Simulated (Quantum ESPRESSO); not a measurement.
# Bands by layer and vacuum level of the (111) face of bcc Li (18-atom slab), part 4 of 5

Wanted: the bands by layer, the work function or ionisation potential, and valence spectra of the (111) face of bcc Li (18-atom slab).

Quantum ESPRESSO 7.5; DFT, PBEsol, plane waves, ultrasoft GBRV pseudopotentials, scalar-relativistic.

So far, work function, upper face (eV): step 5 (planar potential and vacuum level) 2.90.

### Step 6. Bands by layer

The bands are solved at chosen points on the fixed potential, and their plane-wave coefficients give each state's share by layer.

Input file bands.in:

```
&control
  calculation = 'bands'
  prefix = 'pes'
  outdir = './tmp'
  pseudo_dir = './pp'
  verbosity = 'high'
/
&system
  ibrav = 0
  nat = 18
  ntyp = 1
  ecutwfc = 40.0
  ecutrho = 200.0
  occupations = 'smearing'
  nbnd = 50
  smearing = 'fd'
  degauss = 0.00367
/
&electrons
  conv_thr = 1.1e-07
  mixing_beta = 0.3
  electron_maxstep = 120
  mixing_mode = 'local-TF'
  diago_full_acc = .true.
/
ATOMIC_SPECIES
Li 6.9400 li_pbesol_v1.4.uspp.F.UPF
CELL_PARAMETERS angstrom
 4.962899560 0.000000000 0.000000000
 2.481449780 4.297995090 0.000000000
 0.000000000 0.000000000 30.221810130
ATOMIC_POSITIONS crystal
Li 0.000000000 0.000000000 0.781535140
Li 0.333333330 0.333333330 0.741910600
Li 0.666666670 0.666666670 0.721115080
Li 0.000000000 0.000000000 0.684621260
Li 0.333333330 0.333333330 0.646651080
Li 0.666666670 0.666666670 0.618923380
Li 0.000000000 0.000000000 0.583801040
Li 0.333333330 0.333333330 0.550280620
Li 0.666666670 0.666666670 0.516760210
Li 0.000000000 0.000000000 0.483239790
Li 0.333333330 0.333333330 0.449719380
Li 0.666666670 0.666666670 0.416198960
Li 0.000000000 0.000000000 0.381076620
Li 0.333333330 0.333333330 0.353348920
Li 0.666666670 0.666666670 0.315378740
Li 0.000000000 0.000000000 0.278884920
Li 0.333333330 0.333333330 0.258089400
Li 0.666666670 0.666666670 0.218464860
K_POINTS crystal
38
 -0.33333333 0.33333333 0.00000000 1
 -0.37500000 0.31250000 0.00000000 1
 -0.41666667 0.29166667 0.00000000 1
 -0.45833333 0.27083333 0.00000000 1
 0.50000000 0.25000000 0.00000000 1
 0.45833333 0.22916667 0.00000000 1
 ! [... 30 more points ...]
 -0.37500000 0.25000000 0.00000000 1
 -0.35416667 0.29166667 0.00000000 1
```

Run with:

```bash
OMP_NUM_THREADS=1 mpirun -n 4 pw.x -nk 4 -in bands.in > bands.out
```

Log:

```text
[banner, memory and clock lines left out]
Program PWSCF v.7.5 starts

          URL

     Atomic positions and unit cell read from directory:
     ./tmp/pes.save/

     Message from routine setup:
     using ibrav=0 with symmetry is DISCOURAGED, use correct ibrav instead

     G-vector sticks info

     bravais-lattice index     =            0
     lattice parameter (alat)  =       9.3785  a.u.
     unit-cell volume          =    4350.2927 (a.u.)^3
     number of atoms/cell      =           18
     number of atomic types    =            1
     number of electrons       =        54.00
     number of Kohn-Sham states=           50
     kinetic-energy cutoff     =      40.0000  Ry
     charge density cutoff     =     200.0000  Ry
     Exchange-correlation= SLA  PW   PSX  PSC
                           (   1   4  10   8   0   0   0)

     celldm(1)=   9.378521  celldm(2)=   0.000000  celldm(3)=   0.000000
     celldm(4)=   0.000000  celldm(5)=   0.000000  celldm(6)=   0.000000

     crystal axes: (cart. coord. in units of alat)
               a(1) = (   1.000000   0.000000   0.000000 )
               a(2) = (   0.500000   0.866025   0.000000 )
               a(3) = (   0.000000   0.000000   6.089547 )

     reciprocal axes: (cart. coord. in units 2 pi/alat)
               b(1) = (  1.000000 -0.577351  0.000000 )
               b(2) = (  0.000000  1.154701  0.000000 )
               b(3) = (  0.000000  0.000000  0.164216 )

     PseudoPot. # 1 for Li read from file:
     ./pp/li_pbesol_v1.4.uspp.F.UPF
     Pseudo is Ultrasoft, Zval =  3.0
     Generated by new atomic code, or converted to UPF format
     Using radial grid of  751 points,  5 beta functions with:
                l(1) =   0
                l(2) =   0
                l(3) =   0
                l(4) =   1
                l(5) =   1
     Q(r) pseudized with 10 coefficients,  rinner =    1.150   1.150   1.150

     atomic species   valence    mass     pseudopotential
     Li                3.00     6.94000     Li( 1.00)

     12 Sym. Ops., with inversion, found ( 6 have fractional translation)

                                    s                        frac. trans.

      isym =  1     identity

 cryst.   s( 1) = (     1          0          0      )
                  (     0          1          0      )
                  (     0          0          1      )

 cart.    s( 1) = (  1.0000000  0.0000000  0.0000000 )
                  (  0.0000000  1.0000000  0.0000000 )
                  (  0.0000000  0.0000000  1.0000000 )

      isym =  2     180 deg rotation - cart. axis [1,0,0]

 cryst.   s( 2) = (     1          0          0      )    f =(  0.3333333 )
                  (     1         -1          0      )       (  0.3333333 )
                  (     0          0         -1      )       ( -0.0000000 )

 cart.    s( 2) = (  1.0000000  0.0000000  0.0000000 )    f =(  0.5000000 )
                  (  0.0000000 -1.0000000  0.0000000 )       (  0.2886750 )
                  (  0.0000000  0.0000000 -1.0000000 )       ( -0.0000000 )

      isym =  3     120 deg rotation - cryst. axis [0,0,1]

 cryst.   s( 3) = (    -1          1          0      )
                  (    -1          0          0      )
                  (     0          0          1      )

 cart.    s( 3) = ( -0.5000000 -0.8660258  0.0000000 )
                  (  0.8660250 -0.5000000  0.0000000 )
                  (  0.0000000  0.0000000  1.0000000 )

      isym =  4     120 deg rotation - cryst. axis [0,0,-1]

 cryst.   s( 4) = (     0         -1          0      )
                  (     1         -1          0      )
                  (     0          0          1      )

 cart.    s( 4) = ( -0.5000000  0.8660258  0.0000000 )
                  ( -0.8660250 -0.5000000  0.0000000 )
                  (  0.0000000  0.0000000  1.0000000 )

      isym =  5     180 deg rotation - cryst. axis [0,1,0]

 cryst.   s( 5) = (     0         -1          0      )    f =(  0.3333333 )
                  (    -1          0          0      )       (  0.3333333 )
                  (     0          0         -1      )       ( -0.0000000 )

 cart.    s( 5) = ( -0.5000000 -0.8660258  0.0000000 )    f =(  0.5000000 )
                  ( -0.8660250  0.5000000  0.0000000 )       (  0.2886750 )
                  (  0.0000000  0.0000000 -1.0000000 )       ( -0.0000000 )

      isym =  6     180 deg rotation - cryst. axis [1,1,0]

 cryst.   s( 6) = (    -1          1          0      )    f =(  0.3333333 )
                  (     0          1          0      )       (  0.3333333 )
                  (     0          0         -1      )       ( -0.0000000 )

 cart.    s( 6) = ( -0.5000000  0.8660258  0.0000000 )    f =(  0.5000000 )
                  (  0.8660250  0.5000000  0.0000000 )       (  0.2886750 )
                  (  0.0000000  0.0000000 -1.0000000 )       ( -0.0000000 )

      isym =  7     inversion

 cryst.   s( 7) = (    -1          0          0      )    f =(  0.3333333 )
                  (     0         -1          0      )       (  0.3333333 )
                  (     0          0         -1      )       ( -0.0000000 )

 cart.    s( 7) = ( -1.0000000  0.0000000  0.0000000 )    f =(  0.5000000 )
                  (  0.0000000 -1.0000000  0.0000000 )       (  0.2886750 )
                  (  0.0000000  0.0000000 -1.0000000 )       ( -0.0000000 )

      isym =  8     inv. 180 deg rotation - cart. axis [1,0,0]

 cryst.   s( 8) = (    -1          0          0      )
                  (    -1          1          0      )
                  (     0          0          1      )

 cart.    s( 8) = ( -1.0000000  0.0000000  0.0000000 )
                  (  0.0000000  1.0000000  0.0000000 )
                  (  0.0000000  0.0000000  1.0000000 )

      isym =  9     inv. 120 deg rotation - cryst. axis [0,0,1]

 cryst.   s( 9) = (     1         -1          0      )    f =(  0.3333333 )
                  (     1          0          0      )       (  0.3333333 )
                  (     0          0         -1      )       ( -0.0000000 )

 cart.    s( 9) = (  0.5000000  0.8660258  0.0000000 )    f =(  0.5000000 )
                  ( -0.8660250  0.5000000  0.0000000 )       (  0.2886750 )
                  (  0.0000000  0.0000000 -1.0000000 )       ( -0.0000000 )

      isym = 10     inv. 120 deg rotation - cryst. axis [0,0,-1]

 cryst.   s(10) = (     0          1          0      )    f =(  0.3333333 )
                  (    -1          1          0      )       (  0.3333333 )
                  (     0          0         -1      )       ( -0.0000000 )

 cart.    s(10) = (  0.5000000 -0.8660258  0.0000000 )    f =(  0.5000000 )
                  (  0.8660250  0.5000000  0.0000000 )       (  0.2886750 )
[...]
k(   36) = (  -0.3958333   0.2083333   0.0000000), wk =   0.0526316
        k(   37) = (  -0.3750000   0.2500000   0.0000000), wk =   0.0526316
        k(   38) = (  -0.3541667   0.2916667   0.0000000), wk =   0.0526316

     Dense  grid:   207653 G-vectors     FFT dimensions: (  45,  45, 270)

     Smooth grid:   148495 G-vectors     FFT dimensions: (  45,  45, 240)

     Dynamical RAM for                 wfc:      14.18 MB

     Dynamical RAM for     wfc (w. buffer):      14.18 MB

     Dynamical RAM for           str. fact:       3.17 MB

     Dynamical RAM for           local pot:       0.00 MB

     Dynamical RAM for          nlocal pot:      45.94 MB

     Dynamical RAM for                qrad:       0.49 MB

     Dynamical RAM for          rho,v,vnew:      22.02 MB

     Dynamical RAM for           G-vectors:      13.01 MB

     Dynamical RAM for          h,s,v(r/c):       0.46 MB

     Dynamical RAM for          <psi|beta>:       0.12 MB

     Dynamical RAM for                 psi:      28.36 MB

     Dynamical RAM for                hpsi:      28.36 MB

     Dynamical RAM for                spsi:      28.36 MB

     Dynamical RAM for      wfcinit/wfcrot:      28.42 MB

     Dynamical RAM for           addusdens:      57.83 MB

     The potential is recalculated from file :
     ./tmp/pes.save/charge-density

     negative rho (up, down):  1.912E-06 0.000E+00
     Starting wfcs are   90 randomized atomic wfcs

     Band Structure Calculation
     Davidson diagonalization with overlap

     Computing kpt #:     1  of    10 on this pool

     Computing kpt #:     2  of    10 on this pool
     c_bands:  1 eigenvalues not converged

     Computing kpt #:     3  of    10 on this pool
     c_bands:  1 eigenvalues not converged

     Computing kpt #:     4  of    10 on this pool
     c_bands:  2 eigenvalues not converged

     Computing kpt #:     5  of    10 on this pool
     c_bands:  2 eigenvalues not converged

     Computing kpt #:     6  of    10 on this pool

     Computing kpt #:     7  of    10 on this pool

     Computing kpt #:     8  of    10 on this pool
     c_bands:  1 eigenvalues not converged

     Computing kpt #:     9  of    10 on this pool
     c_bands:  1 eigenvalues not converged

     Computing kpt #:    10  of    10 on this pool

     ethr =  2.04E-10,  avg # of iterations = 89.5

     End of band structure calculation

          k =-0.3333 0.5774 0.0000 ( 18552 PWs)   bands (ev):

   -47.7184 -47.7184 -46.9187 -46.9187 -46.7102 -46.7102 -46.6955 -46.6955
   -46.6813 -46.6813 -46.6808 -46.6793 -46.6753 -46.6735 -46.6574 -46.6574
   -46.5554 -46.5554  -2.0144  -2.0144  -2.0143  -1.8124  -1.8124  -1.8048
    -1.4504  -1.4504  -1.4317  -0.9531  -0.9531  -0.9173  -0.3322  -0.3322
    -0.2805   0.2193   0.2193   0.5583   0.7107   1.7942   1.7942   2.8899
     2.8899   3.2540   3.5788   3.5788   3.8330   4.3189   4.3840   4.3840
     4.7238   4.7654

          k =-0.3750 0.5774 0.0000 ( 18592 PWs)   bands (ev):

   -47.7184 -47.7184 -46.9187 -46.9187 -46.7102 -46.7102 -46.6959 -46.6951
   -46.6815 -46.6814 -46.6807 -46.6792 -46.6753 -46.6735 -46.6573 -46.6573
   -46.5554 -46.5554  -2.2540  -2.0522  -1.8836  -1.8801  -1.7235  -1.6759
    -1.6433  -1.3374  -1.3044  -1.1655  -0.8361  -0.7939  -0.5382  -0.2254
    -0.1647   0.0820   0.2935   0.6105   0.7264   1.7868   1.8071   2.8332
     2.9605   3.2884   3.3960   3.7188   3.9055   4.0791   4.4349   4.4834
     4.5326   4.9003

          k =-0.4167 0.5774 0.0000 ( 18582 PWs)   bands (ev):

   -47.7184 -47.7184 -46.9187 -46.9187 -46.7102 -46.7102 -46.6964 -46.6947
   -46.6818 -46.6817 -46.6804 -46.6790 -46.6752 -46.6735 -46.6573 -46.6573
   -46.5554 -46.5554  -2.4814  -2.2784  -1.9221  -1.7368  -1.7357  -1.5306
    -1.5277  -1.4280  -1.1561  -1.1543  -0.8162  -0.6447  -0.6352  -0.1828
[...]
4.6296   4.7725

          k =-0.4583 0.5774 0.0000 ( 18557 PWs)   bands (ev):

[...]
4.5490   4.5819

          k = 0.5000 0.0000 0.0000 ( 18547 PWs)   bands (ev):

[...]
4.3585   4.3639

          k = 0.4583 0.0000 0.0000 ( 18565 PWs)   bands (ev):

[...]
4.1705   4.3094

          k = 0.4167-0.0000 0.0000 ( 18571 PWs)   bands (ev):

[...]
3.9629   4.1353

          k = 0.3750 0.0000 0.0000 ( 18583 PWs)   bands (ev):

[...]
4.0308   4.0604

          k = 0.3333 0.0000 0.0000 ( 18623 PWs)   bands (ev):

[...]
3.8814   4.1139

          k = 0.2917-0.0000 0.0000 ( 18615 PWs)   bands (ev):

[...]
3.8240   4.0230

          k = 0.2500 0.0000 0.0000 ( 18629 PWs)   bands (ev):

[...]
3.8514   4.0107

          k = 0.2083 0.0000 0.0000 ( 18653 PWs)   bands (ev):

[...]
3.7057   4.0750

          k = 0.1667-0.0000 0.0000 ( 18673 PWs)   bands (ev):

[...]
3.6762   3.9846

          k = 0.1250 0.0000 0.0000 ( 18673 PWs)   bands (ev):

[...]
3.7570   3.8736

          k = 0.0833 0.0000 0.0000 ( 18653 PWs)   bands (ev):

[...]
3.5460   4.0835

          k = 0.0417-0.0000 0.0000 ( 18649 PWs)   bands (ev):

[...]
3.5068   4.0006

          k = 0.0000 0.0000 0.0000 ( 18631 PWs)   bands (ev):

[...]
k = 0.0357-0.0206 0.0000 ( 18639 PWs)   bands (ev):

[...]
k = 0.0714-0.0412 0.0000 ( 18649 PWs)   bands (ev):

[...]
k = 0.1071-0.0619 0.0000 ( 18673 PWs)   bands (ev):

[...]
k = 0.1429-0.0825 0.0000 ( 18671 PWs)   bands (ev):

[...]
k = 0.1786-0.1031 0.0000 ( 18642 PWs)   bands (ev):

[...]
k = 0.2143-0.1237 0.0000 ( 18640 PWs)   bands (ev):

[...]
k = 0.2500-0.1443 0.0000 ( 18642 PWs)   bands (ev):

[...]
k = 0.2857-0.1650 0.0000 ( 18610 PWs)   bands (ev):

[...]
k = 0.3214-0.1856 0.0000 ( 18590 PWs)   bands (ev):

[...]
k = 0.3571-0.2062 0.0000 ( 18574 PWs)   bands (ev):

[...]
k = 0.3929-0.2268 0.0000 ( 18580 PWs)   bands (ev):

[...]
k = 0.4286-0.2474 0.0000 ( 18552 PWs)   bands (ev):

[...]
k = 0.4643-0.2681 0.0000 ( 18558 PWs)   bands (ev):

[...]
k = 0.5000-0.2887 0.0000 ( 18530 PWs)   bands (ev):

[...]
3.9696   4.1310

          k =-0.4792 0.3248 0.0000 ( 18554 PWs)   bands (ev):

[...]
3.9371   4.1396

          k =-0.4583 0.3608 0.0000 ( 18536 PWs)   bands (ev):

[...]
3.9194   4.1647

          k =-0.4375 0.3969 0.0000 ( 18518 PWs)   bands (ev):

[...]
4.0074   4.2071

          k =-0.4167 0.4330 0.0000 ( 18528 PWs)   bands (ev):

[...]
4.1687   4.2518

          k =-0.3958 0.4691 0.0000 ( 18552 PWs)   bands (ev):

[...]
4.3027   4.3537

          k =-0.3750 0.5052 0.0000 ( 18560 PWs)   bands (ev):

[...]
-0.0070   0.1887   0.1896   0.7170   0.7784   1.7763   1.8421   2.8938
     2.8968   3.2559   3.4929   3.5437   4.0347   4.0441   4.2135   4.3352
     4.3622   4.4759

          k =-0.3542 0.5413 0.0000 ( 18592 PWs)   bands (ev):

   -47.7184 -47.7184 -46.9187 -46.9187 -46.7102 -46.7102 -46.6958 -46.6951
   -46.6815 -46.6814 -46.6807 -46.6792 -46.6753 -46.6735 -46.6573 -46.6573
   -46.5554 -46.5554  -2.1298  -2.1290  -1.9294  -1.9235  -1.7593  -1.6011
    -1.5564  -1.5207  -1.2083  -1.0501  -1.0475  -0.6977  -0.4269  -0.4211
    -0.0793   0.1232   0.2439   0.6304   0.7138   1.7774   1.8182   2.8639
     2.9155   3.2864   3.4784   3.5857   3.9687   4.1930   4.2284   4.5732
     4.5897   4.6912

     XML data file, pseudopotentials, collected wavefunctions

                                        0.00s GPU  (    1171 calls)
```

The job ended after 4.6 min (4 MPI ranks of Intel Xeon Platinum 8488C (Sapphire Rapids), shared host; 18 min of CPU time).

A(k,E), total over k along the path and E. Zero: Fermi level.

Ten even steps from '0' (0.0 eV⁻¹) to '9' (13.3 eV⁻¹), each cell a mean:
```
222223335875666534445444563222
000000123257567544443344200000
222222222236974333113322222222
000122222345245322222322220000
222111134541113543222222223222
223324545300000244433322223233
333344541001110003333345443333
334466211111111111232222335433
455531111100000111123322223454
763111110011111001111343323456
122111110111111110111134555321
001221111111111111112210000000
000002222111111122221000000000
000000001222222211000000000000
000000000000000000000000000000
000000000000000000000000000000
000000000000000000000000000000
000000000000000000000000000000
000000000000000000000000000000
000000000000000000000000000000
000000000000000000000000000000
000000000000000000000000000000
```
Columns: k along the path (Å⁻¹) from 0 to 2.00; rows upwards: E (eV) from -7.7 to 3.7.

A(k,E), top over k along the path and E. Zero: Fermi level.

Ten even steps from '_' (0.00 eV⁻¹) to '@' (1.95 eV⁻¹), each cell a mean:
```
------::--------==##@@%%@@@@%%**====++==**********==--------
__________..----==--++%%%%%%##++--======::::::::::..________
##%%##******==++====++##@@%%**++**++----========++****######
______::==========++++==--==**++========++******++==..______
++====--::::::==****==::::::--****++====------====--++++++++
----====--++##****--..______..::==++++======--------==--====
==--==++++**++--____..::::::..____::--======++++++++========
++++++++##++......::::::..::::::..::::--------------++++==++
**##++==::..........__________..........--==----==--==++****
++++--::....::::..__..........____..::....--++========++++++
__..::::::::::......::..::............::::::----------::..__
______..::::::::::::::::::::::::::::::::::..________________
__________....::::::::..::..::::::::....____________________
__________________..............____________________________
____________________________________________________________
____________________________________________________________
____________________________________________________________
____________________________________________________________
____________________________________________________________
____________________________________________________________
____________________________________________________________
____________________________________________________________
```
Columns: k along the path (Å⁻¹) from 0 to 2.00; rows upwards: E (eV) from -7.7 to 3.7.

(Continued in part 5 of 5.)

[Logs are printed without paths, hosts, clocks, repeated set-up lines and the standing remarks that a program may print on its own settings, such as how far it seeks lower states.]

[Hosts, paths, dates, database ids (printed as entryN), source tags and the programs' standing remarks are cut or masked in the printed files.]

[Maps of the electrostatic potential energy from the unnamed code leave out the sawtooth potential of an applied field or a dipole correction, so their vacuum need not be flat; work functions include it.]
